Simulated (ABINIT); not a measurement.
# CuCl (Nantokite): a self-consistent loop beyond G0W0, cycle by cycle, part 2 of 3

How far does self-consistency move the gap of CuCl (Nantokite)?

ABINIT 10.8.3; PBE and many-body steps on it, plane waves. Known limits of the many-body steps: not at the basis limit; d shell near the gap, gap tends to lie low; coarse k mesh.

So far. Step 5 (evGW0, cycle 1): Against G0W0 in ABINIT (4×4×4 mesh, 116 bands, screening to 163.3 eV, Godby-Needs plasmon pole), the gap moves by +0.179 eV. This first cycle still uses the starting levels; it takes the full correction, at all points of the mesh, and its linearised value is 1.092 eV. Step 6 (evGW0, cycle 2): Against the cycle before, the gap moves by −0.005 eV.

The database entry behind the starting cell differs from later determinations by our own check (0.1 to 0.3 % short, probably kX units), so it need not match the best structure at ambient conditions.

In doubt: a PseudoDojo file used here is known to give poor structures and forces, which bears on pressures, cells, forces and phonons.

## 7. Screening, 4×4×4 mesh, 116 bands, screening to 163.3 eV

This step: RPA screening on PBE, plane waves, norm-conserving pseudopotentials.

Input file run.abi:

```
acell 3*1.0 Angstrom
rprim 
  -0.000000000000 2.702850000000 2.702850000000
  2.702850000000 -0.000000000000 2.702850000000
  2.702850000000 2.702850000000 -0.000000000000
ntypat 2
znucl 29 17
natom 2
typat 1 2
xred 
  0.000000000000 0.000000000000 0.000000000000
  0.250000000000 0.250000000000 0.250000000000
pp_dirpath "pseudos"
pseudos "Cu.upf, Cl.upf"
ecut 42
ngkpt 4 4 4
nshiftk 1
shiftk 0 0 0
kptopt 1
chksymbreak 0
istwfk *1
occopt 1
irdwfk 1
optdriver 3
nband 116
ecuteps 6
inclvkb 2
awtr 1
symchi 1
gwcalctyp 10
mbpt_sciss 0.948 eV
nqptdm 1
qptdm 
  0 0 0
indata_prefix "in"
outdata_prefix "out"
tmpdata_prefix "tmp"
```

Started as:

```
$ OMP_NUM_THREADS=1 mpirun -n 8 abinit run.abi > log
```

What it wrote:

```text
.Version 10.8.3 of ABINIT. v10.8.2 released Aug 2026.

 Symmetries : space group F-4 3 m (#216); Bravais cF (face-center cubic)
[... echo of the input left out ...]
== DATASET  1 ==================================================================
-   mpi_nproc: 8, omp_nthreads: 1 (-1 if OMP is not activated)

--- !DatasetInfo
iteration_state: {dtset: 1, }
dimensions: {natom: 2, nkpt: 8, mband: 116, nsppol: 1, nspinor: 1, nspden: 1, mpw: 3490, }
cutoff_energies: {ecut:  42.0, pawecutdg:  -1.0, }
electrons: {nelect:   2.60000000E+01, charge:   0.00000000E+00, occopt:   1.00000000E+00, tsmear:   1.00000000E-02, }

 SCREENING: Calculation of the susceptibility and dielectric matrices

 Based on a program developped by R.W. Godby, V. Olevano, G. Onida, and L. Reining.
 Incorporated in ABINIT by V. Olevano, G.-M. Rignanese, and M. Torrent.
.Using double precision arithmetic ; gwpc =  8

[... cell and pseudopotentials left out ...]
--------------------------------------------------------------------------------

 ==== K-mesh for the wavefunctions ====
 Number of points in the irreducible wedge :     8
[... list of points left out ...]
 Together with 24 symmetry operations and time-reversal symmetry
 yields    64 points in the full Brillouin Zone.

 ==== Q-mesh for the screening function ====
 Number of points in the irreducible wedge :     8
[... list of points left out ...]
 Together with 24 symmetry operations and time-reversal symmetry
 yields    64 points in the full Brillouin Zone.

 setmesh: FFT mesh size selected  =    30x   30x   30
          total number of points  =        27000

 vcoul_init : cutoff-mode = AUXILIARY_FUNCTION
 q-points for optical limit:   1
     1)      0.000010    0.000020    0.000030

 Dielectric matrix will be calculated only for some
 selected q points provided by the user through the input variables
 nqptdm and qptdm

- screening: taking advantage of time-reversal symmetry
- Maximum band index for partially occupied states nbvw = 13
- Remaining bands to be divided among processors   nbcw = 103
- Number of bands treated by each node ~12

 rdqps: reading QP wavefunctions of the previous step
        looking for file in_QPS
 file not found, 1st iteration initialized with KS eigenelements

 screening : performing a first self-consistency
 update of the energies in W by a scissor operator
 applying a scissor operator of [eV] :   0.948

 Number of electrons calculated from density =   26.0000; Expected =   26.0000
 average of density, n =  0.097562
 r_s =    1.3475
 omega_plasma =   30.1298 [eV]

 calculating chi0 at frequencies [eV] :
  1    0.000000E+00    0.000000E+00
  2    0.000000E+00    3.012979E+01

--------------------------------------------------------------------------------
  q-point number  1        q = ( 0.000000, 0.000000, 0.000000) [r.l.u.]
--------------------------------------------------------------------------------
[... chi0 elements left out ...]
 For q-point:  0.000010 0.000020 0.000030
  dielectric constant =   7.9569
  dielectric constant without local fields =   8.3066

  Average fulfillment of the sum rule on Im[epsilon] for q-point    1 :     53.00  [%]
[... wings left out ...]
== END DATASET(S) ==============================================================
================================================================================

 -outvars: echo values of variables after computation  --------
           etotal      0.0000000000E+00
            nband         116
             nkpt           8
          spgroup         216
 [... the other variables as echoed above ...]

 Calculation completed.
```

The job ended after 4.1 s (8 MPI ranks of Arm Neoverse V2, shared host; peak memory 1.1 GiB; 32 s of CPU time).

This step gave:

| Item | Value |
| --- | --- |
| ε∞ with local fields, on this mesh, along the program's q direction | 7.957 |
| the same without local fields | 8.307 |
| plasma frequency | 30.13 eV |
| plane waves in the screening matrix | 169 |

This screening uses the functional's bands under a rigid shift, the mean opening of the cycle before.

## 8. Screening, 4×4×4 mesh, 116 bands, screening to 163.3 eV

This step: RPA screening on PBE from quasiparticle energies, plane waves, norm-conserving pseudopotentials.

run.abi: that of step 7 with these lines changed.

```diff
@@ -29,7 +29,13 @@
 symchi 1
+irdqps 1
 gwcalctyp 10
-mbpt_sciss 0.948 eV
-nqptdm 1
+nqptdm 7
 qptdm 
-  0 0 0
+  0.2500000000 0.0000000000 0.0000000000
+  0.5000000000 0.0000000000 0.0000000000
+  0.2500000000 0.2500000000 0.0000000000
+  0.5000000000 0.2500000000 0.0000000000
+  -0.2500000000 0.2500000000 0.0000000000
+  0.5000000000 0.5000000000 0.0000000000
+  -0.2500000000 0.5000000000 0.2500000000
 indata_prefix "in"
```

Input file mrgscr.stdin:

```
2
merged
q0_SCR
out_SCR
1
```

Started as:

```
$ OMP_NUM_THREADS=1 mpirun -n 8 abinit run.abi > log; mrgscr < mrgscr.stdin
```

What it wrote:

```text
.Version 10.8.3 of ABINIT. v10.8.2 released Aug 2026.

 Symmetries : space group F-4 3 m (#216); Bravais cF (face-center cubic)
[... echo of the input left out ...]
== DATASET  1 ==================================================================
-   mpi_nproc: 8, omp_nthreads: 1 (-1 if OMP is not activated)

--- !DatasetInfo
iteration_state: {dtset: 1, }
dimensions: {natom: 2, nkpt: 8, mband: 116, nsppol: 1, nspinor: 1, nspden: 1, mpw: 3490, }
cutoff_energies: {ecut:  42.0, pawecutdg:  -1.0, }
[...]
q-point number  1        q = ( 0.250000, 0.000000, 0.000000) [r.l.u.]
--------------------------------------------------------------------------------
[... chi0 elements left out ...]
  Average fulfillment of the sum rule on Im[epsilon] for q-point    2 :     63.57  [%]

--------------------------------------------------------------------------------
  q-point number  2        q = ( 0.500000, 0.000000, 0.000000) [r.l.u.]
--------------------------------------------------------------------------------
[... chi0 elements left out ...]
  Average fulfillment of the sum rule on Im[epsilon] for q-point    3 :     59.10  [%]

 [... 5 further q-points ...]
```

Wall time 13 s (8 MPI ranks); peak memory 1.3 GiB; 1.7 min of CPU time.

This step gave:

| Quantity | Value |
| --- | --- |
| plasma frequency | 30.13 eV |
| plane waves in the screening matrix | 169 |

This screening reads the quasiparticle levels of the cycle before.

## 9. evGW, cycle 1

This step: evGW on PBE, plane waves, norm-conserving pseudopotentials.

run.abi: that of step 8 with these lines changed.

```diff
@@ -23,12 +23,10 @@
 irdwfk 1
-optdriver 3
+optdriver 4
 nband 116
-ecuteps 6
-inclvkb 2
-awtr 1
-symchi 1
-irdqps 1
 gwcalctyp 10
-nqptdm 7
-qptdm 
+ecutsigx 42
+symsigma 1
+nkptgw 8
+kptgw 
+  0.0000000000 0.0000000000 0.0000000000
   0.2500000000 0.0000000000 0.0000000000
@@ -40,2 +38,15 @@
   -0.2500000000 0.5000000000 0.2500000000
+bdgw 
+  6 23
+  6 23
+  6 23
+  6 23
+  6 23
+  6 23
+  6 23
+  6 23
+ecuteps 6
+irdscr 1
+ppmodel 1
+irdqps 1
 indata_prefix "in"
```

Started as:

```
$ OMP_NUM_THREADS=1 mpirun -n 8 abinit run.abi > log
```

What it wrote:

```text
.Version 10.8.3 of ABINIT. v10.8.2 released Aug 2026.

 Symmetries : space group F-4 3 m (#216); Bravais cF (face-center cubic)
[... echo of the input left out ...]
== DATASET  1 ==================================================================
-   mpi_nproc: 8, omp_nthreads: 1 (-1 if OMP is not activated)

--- !DatasetInfo
iteration_state: {dtset: 1, }
dimensions: {natom: 2, nkpt: 8, mband: 116, nsppol: 1, nspinor: 1, nspden: 1, mpw: 3490, }
cutoff_energies: {ecut:  42.0, pawecutdg:  -1.0, }
[...]
.  kptgw no:  3; Maximum DeltaE = (   0.178   0.000) for band index: 17
[...]
.  kptgw no:  7; Maximum DeltaE = (   0.160  -0.000) for band index: 15
.  kptgw no:  8; Maximum DeltaE = (   0.250  -0.000) for band index: 18

== END DATASET(S) ==============================================================
================================================================================

 -outvars: echo values of variables after computation  --------
           etotal      0.0000000000E+00
            nband         116
             nkpt           8
          spgroup         216
 [... the other variables as echoed above ...]

 Calculation completed.
```

The job ended after 63 s (8 MPI ranks; peak memory 2.9 GiB; 8.4 min of CPU time).

Numbers from this step:

```
quasiparticle gap on the mesh                         : 1.694 eV
gap of the density functional on the mesh             : 0.5332 eV
k of the valence top                                  : 0, 0, 0
k of the conduction bottom                            : 0, 0, 0
least direct quasiparticle gap on the computed points : 1.694 eV
```

Against G0W0 in ABINIT (4×4×4 mesh, 116 bands, screening to 163.3 eV, Godby-Needs plasmon pole), the gap moves by +0.602 eV.

## 10. Screening, 4×4×4 mesh, 116 bands, screening to 163.3 eV

This step: RPA screening on PBE, plane waves, norm-conserving pseudopotentials.

Input file run.abi:

```
acell 3*1.0 Angstrom
rprim 
  -0.000000000000 2.702850000000 2.702850000000
  2.702850000000 -0.000000000000 2.702850000000
  2.702850000000 2.702850000000 -0.000000000000
ntypat 2
znucl 29 17
natom 2
typat 1 2
xred 
  0.000000000000 0.000000000000 0.000000000000
  0.250000000000 0.250000000000 0.250000000000
pp_dirpath "pseudos"
pseudos "Cu.upf, Cl.upf"
ecut 42
ngkpt 4 4 4
nshiftk 1
shiftk 0 0 0
kptopt 1
chksymbreak 0
istwfk *1
occopt 1
irdwfk 1
optdriver 3
nband 116
ecuteps 6
inclvkb 2
awtr 1
symchi 1
gwcalctyp 10
mbpt_sciss 1.418 eV
nqptdm 1
qptdm 
  0 0 0
indata_prefix "in"
outdata_prefix "out"
tmpdata_prefix "tmp"
```

What it wrote:

```text
.Version 10.8.3 of ABINIT. v10.8.2 released Aug 2026.

 Symmetries : space group F-4 3 m (#216); Bravais cF (face-center cubic)
[... echo of the input left out ...]
== DATASET  1 ==================================================================
-   mpi_nproc: 8, omp_nthreads: 1 (-1 if OMP is not activated)

--- !DatasetInfo
iteration_state: {dtset: 1, }
dimensions: {natom: 2, nkpt: 8, mband: 116, nsppol: 1, nspinor: 1, nspden: 1, mpw: 3490, }
cutoff_energies: {ecut:  42.0, pawecutdg:  -1.0, }
[...]
[... chi0 elements left out ...]
 For q-point:  0.000010 0.000020 0.000030
  dielectric constant =   6.8642
  dielectric constant without local fields =   7.2025

  Average fulfillment of the sum rule on Im[epsilon] for q-point    1 :     53.60  [%]
[... wings left out ...]
== END DATASET(S) ==============================================================
================================================================================

 -outvars: echo values of variables after computation  --------
           etotal      0.0000000000E+00
            nband         116
             nkpt           8
          spgroup         216
 [... the other variables as echoed above ...]

 Calculation completed.
```

Wall time 4 s (8 MPI ranks); peak memory 1.1 GiB.

Numbers from this step:

```yaml
eps_infinity_with_local_fields_on_this_mesh_along_the_program_s_q_direction: 6.864
the_same_without_local_fields: 7.202
plasma_frequency: 30.13 eV
plane_waves_in_the_screening_matrix: 169
```

This screening uses the functional's bands under a rigid shift, the mean opening of the cycle before.

## 11. Screening, 4×4×4 mesh, 116 bands, screening to 163.3 eV

This step: RPA screening on PBE from quasiparticle energies, plane waves, norm-conserving pseudopotentials.

run.abi: that of step 10 with these lines changed.

```diff
@@ -29,7 +29,13 @@
 symchi 1
+irdqps 1
 gwcalctyp 10
-mbpt_sciss 1.418 eV
-nqptdm 1
+nqptdm 7
 qptdm 
-  0 0 0
+  0.2500000000 0.0000000000 0.0000000000
+  0.5000000000 0.0000000000 0.0000000000
+  0.2500000000 0.2500000000 0.0000000000
+  0.5000000000 0.2500000000 0.0000000000
+  -0.2500000000 0.2500000000 0.0000000000
+  0.5000000000 0.5000000000 0.0000000000
+  -0.2500000000 0.5000000000 0.2500000000
 indata_prefix "in"
```

mrgscr.stdin is that of step 8.

Started as:

```
$ OMP_NUM_THREADS=1 mpirun -n 8 abinit run.abi > log; mrgscr < mrgscr.stdin
```

What it wrote:

```text
.Version 10.8.3 of ABINIT. v10.8.2 released Aug 2026.

 Symmetries : space group F-4 3 m (#216); Bravais cF (face-center cubic)
[... echo of the input left out ...]
== DATASET  1 ==================================================================
-   mpi_nproc: 8, omp_nthreads: 1 (-1 if OMP is not activated)

--- !DatasetInfo
iteration_state: {dtset: 1, }
dimensions: {natom: 2, nkpt: 8, mband: 116, nsppol: 1, nspinor: 1, nspden: 1, mpw: 3490, }
cutoff_energies: {ecut:  42.0, pawecutdg:  -1.0, }
[...]
q-point number  1        q = ( 0.250000, 0.000000, 0.000000) [r.l.u.]
--------------------------------------------------------------------------------
[... chi0 elements left out ...]
  Average fulfillment of the sum rule on Im[epsilon] for q-point    2 :     64.76  [%]

--------------------------------------------------------------------------------
  q-point number  2        q = ( 0.500000, 0.000000, 0.000000) [r.l.u.]
--------------------------------------------------------------------------------
[... chi0 elements left out ...]
  Average fulfillment of the sum rule on Im[epsilon] for q-point    3 :     59.90  [%]

 [... 5 further q-points ...]
```

Run time: 13 s. Hardware: 8 MPI ranks; peak memory 1.3 GiB; 1.7 min of CPU time.

This step gave:

```yaml
plasma_frequency: 30.13 eV
plane_waves_in_the_screening_matrix: 169
```

This screening reads the quasiparticle levels of the cycle before.

## 12. evGW, cycle 2

This step: evGW on PBE, plane waves, norm-conserving pseudopotentials.

run.abi: that of step 11 with these lines changed.

```diff
@@ -23,12 +23,10 @@
 irdwfk 1
-optdriver 3
+optdriver 4
 nband 116
-ecuteps 6
-inclvkb 2
-awtr 1
-symchi 1
-irdqps 1
 gwcalctyp 10
-nqptdm 7
-qptdm 
+ecutsigx 42
+symsigma 1
+nkptgw 8
+kptgw 
+  0.0000000000 0.0000000000 0.0000000000
   0.2500000000 0.0000000000 0.0000000000
@@ -40,2 +38,15 @@
   -0.2500000000 0.5000000000 0.2500000000
+bdgw 
+  6 23
+  6 23
+  6 23
+  6 23
+  6 23
+  6 23
+  6 23
+  6 23
+ecuteps 6
+irdscr 1
+ppmodel 1
+irdqps 1
 indata_prefix "in"
```

Started as:

```
$ OMP_NUM_THREADS=1 mpirun -n 8 abinit run.abi > log
```

What it wrote:

```text
.Version 10.8.3 of ABINIT. v10.8.2 released Aug 2026.

 Symmetries : space group F-4 3 m (#216); Bravais cF (face-center cubic)
[... echo of the input left out ...]
== DATASET  1 ==================================================================
-   mpi_nproc: 8, omp_nthreads: 1 (-1 if OMP is not activated)

--- !DatasetInfo
iteration_state: {dtset: 1, }
dimensions: {natom: 2, nkpt: 8, mband: 116, nsppol: 1, nspinor: 1, nspden: 1, mpw: 3490, }
cutoff_energies: {ecut:  42.0, pawecutdg:  -1.0, }
[...]
.  kptgw no:  3; Maximum DeltaE = (   0.074  -0.002) for band index:  4
[...]
.  kptgw no:  7; Maximum DeltaE = (   0.057  -0.002) for band index: 18
.  kptgw no:  8; Maximum DeltaE = (  -0.046   0.000) for band index:  6

== END DATASET(S) ==============================================================
================================================================================

 -outvars: echo values of variables after computation  --------
           etotal      0.0000000000E+00
            nband         116
             nkpt           8
          spgroup         216
 [... the other variables as echoed above ...]

 Calculation completed.
```

Wall time 63 s (8 MPI ranks); peak memory 2.9 GiB.

Numbers from this step:

* quasiparticle gap on the mesh: 1.837 eV
* gap of the density functional on the mesh: 0.5332 eV
* k of the valence top: 0, 0, 0
* k of the conduction bottom: 0, 0, 0
* least direct quasiparticle gap on the computed points: 1.837 eV

Against the cycle before, the gap moves by +0.143 eV.

## 13. Screening, 4×4×4 mesh, 116 bands, screening to 163.3 eV

This step: RPA screening on PBE, plane waves, norm-conserving pseudopotentials.

Input file run.abi:

```
acell 3*1.0 Angstrom
rprim 
  -0.000000000000 2.702850000000 2.702850000000
  2.702850000000 -0.000000000000 2.702850000000
  2.702850000000 2.702850000000 -0.000000000000
ntypat 2
znucl 29 17
natom 2
typat 1 2
xred 
  0.000000000000 0.000000000000 0.000000000000
  0.250000000000 0.250000000000 0.250000000000
pp_dirpath "pseudos"
pseudos "Cu.upf, Cl.upf"
ecut 42
ngkpt 4 4 4
nshiftk 1
shiftk 0 0 0
kptopt 1
chksymbreak 0
istwfk *1
occopt 1
irdwfk 1
optdriver 3
nband 116
ecuteps 6
inclvkb 2
awtr 1
symchi 1
gwcalctyp 10
mbpt_sciss 1.567 eV
nqptdm 1
qptdm 
  0 0 0
indata_prefix "in"
outdata_prefix "out"
tmpdata_prefix "tmp"
```

What it wrote:

```text
.Version 10.8.3 of ABINIT. v10.8.2 released Aug 2026.

 Symmetries : space group F-4 3 m (#216); Bravais cF (face-center cubic)
[... echo of the input left out ...]
== DATASET  1 ==================================================================
-   mpi_nproc: 8, omp_nthreads: 1 (-1 if OMP is not activated)

--- !DatasetInfo
iteration_state: {dtset: 1, }
dimensions: {natom: 2, nkpt: 8, mband: 116, nsppol: 1, nspinor: 1, nspden: 1, mpw: 3490, }
cutoff_energies: {ecut:  42.0, pawecutdg:  -1.0, }
[...]
[... chi0 elements left out ...]
 For q-point:  0.000010 0.000020 0.000030
  dielectric constant =   6.6073
  dielectric constant without local fields =   6.9418

  Average fulfillment of the sum rule on Im[epsilon] for q-point    1 :     53.79  [%]
[... wings left out ...]
== END DATASET(S) ==============================================================
================================================================================

 -outvars: echo values of variables after computation  --------
           etotal      0.0000000000E+00
            nband         116
             nkpt           8
          spgroup         216
 [... the other variables as echoed above ...]

 Calculation completed.
```

Elapsed: 4 s, on 8 MPI ranks; peak memory 1.1 GiB.

Numbers from this step:

```yaml
eps_infinity_with_local_fields_on_this_mesh_along_the_program_s_q_direction: 6.607
the_same_without_local_fields: 6.942
plasma_frequency: 30.13 eV
plane_waves_in_the_screening_matrix: 169
```

This screening uses the functional's bands under a rigid shift, the mean opening of the cycle before.

## 14. Screening, 4×4×4 mesh, 116 bands, screening to 163.3 eV

This step: RPA screening on PBE from quasiparticle energies, plane waves, norm-conserving pseudopotentials.

run.abi: that of step 13 with these lines changed.

```diff
@@ -29,7 +29,13 @@
 symchi 1
+irdqps 1
 gwcalctyp 10
-mbpt_sciss 1.567 eV
-nqptdm 1
+nqptdm 7
 qptdm 
-  0 0 0
+  0.2500000000 0.0000000000 0.0000000000
+  0.5000000000 0.0000000000 0.0000000000
+  0.2500000000 0.2500000000 0.0000000000
+  0.5000000000 0.2500000000 0.0000000000
+  -0.2500000000 0.2500000000 0.0000000000
+  0.5000000000 0.5000000000 0.0000000000
+  -0.2500000000 0.5000000000 0.2500000000
 indata_prefix "in"
```

mrgscr.stdin is that of step 11.

Started as:

```
$ OMP_NUM_THREADS=1 mpirun -n 8 abinit run.abi > log; mrgscr < mrgscr.stdin
```

What it wrote:

```text
.Version 10.8.3 of ABINIT. v10.8.2 released Aug 2026.

 Symmetries : space group F-4 3 m (#216); Bravais cF (face-center cubic)
[... echo of the input left out ...]
== DATASET  1 ==================================================================
-   mpi_nproc: 8, omp_nthreads: 1 (-1 if OMP is not activated)

--- !DatasetInfo
iteration_state: {dtset: 1, }
dimensions: {natom: 2, nkpt: 8, mband: 116, nsppol: 1, nspinor: 1, nspden: 1, mpw: 3490, }
cutoff_energies: {ecut:  42.0, pawecutdg:  -1.0, }
[...]
q-point number  1        q = ( 0.250000, 0.000000, 0.000000) [r.l.u.]
--------------------------------------------------------------------------------
[... chi0 elements left out ...]
  Average fulfillment of the sum rule on Im[epsilon] for q-point    2 :     65.10  [%]

--------------------------------------------------------------------------------
  q-point number  2        q = ( 0.500000, 0.000000, 0.000000) [r.l.u.]
--------------------------------------------------------------------------------
[... chi0 elements left out ...]
  Average fulfillment of the sum rule on Im[epsilon] for q-point    3 :     60.12  [%]

 [... 5 further q-points ...]
```

It took 13 s on 8 MPI ranks; peak memory 1.3 GiB.

Numbers from this step:

* plasma frequency: 30.13 eV
* plane waves in the screening matrix: 169

This screening reads the quasiparticle levels of the cycle before.

(Continued in part 3 of 3.)

[Paths, hosts, dates, memory and timing lines, banners, echoed tables and standing remarks are left out of the program output.]

[Logs are printed without paths, hosts, clocks, repeated set-up lines and the standing remarks that a program may print on its own settings, such as how far it seeks lower states.]

[Runs of the session that timed out or met a known fault of the program may be left out.]

[Hosts, paths, dates, database ids (printed as entryN), source tags and the programs' standing remarks are cut or masked in the printed files.]

[G0W0 gaps are taken among the corrected bands and points alone; a level outside them can change the order at an edge.]

[Where the unnamed code stands beside ABINIT at settings called matched, ABINIT's density can come from a denser mesh and the files from another edition; pairs whose starting gaps differed by over 0.03 eV were left out, so agreement reads better than it is.]
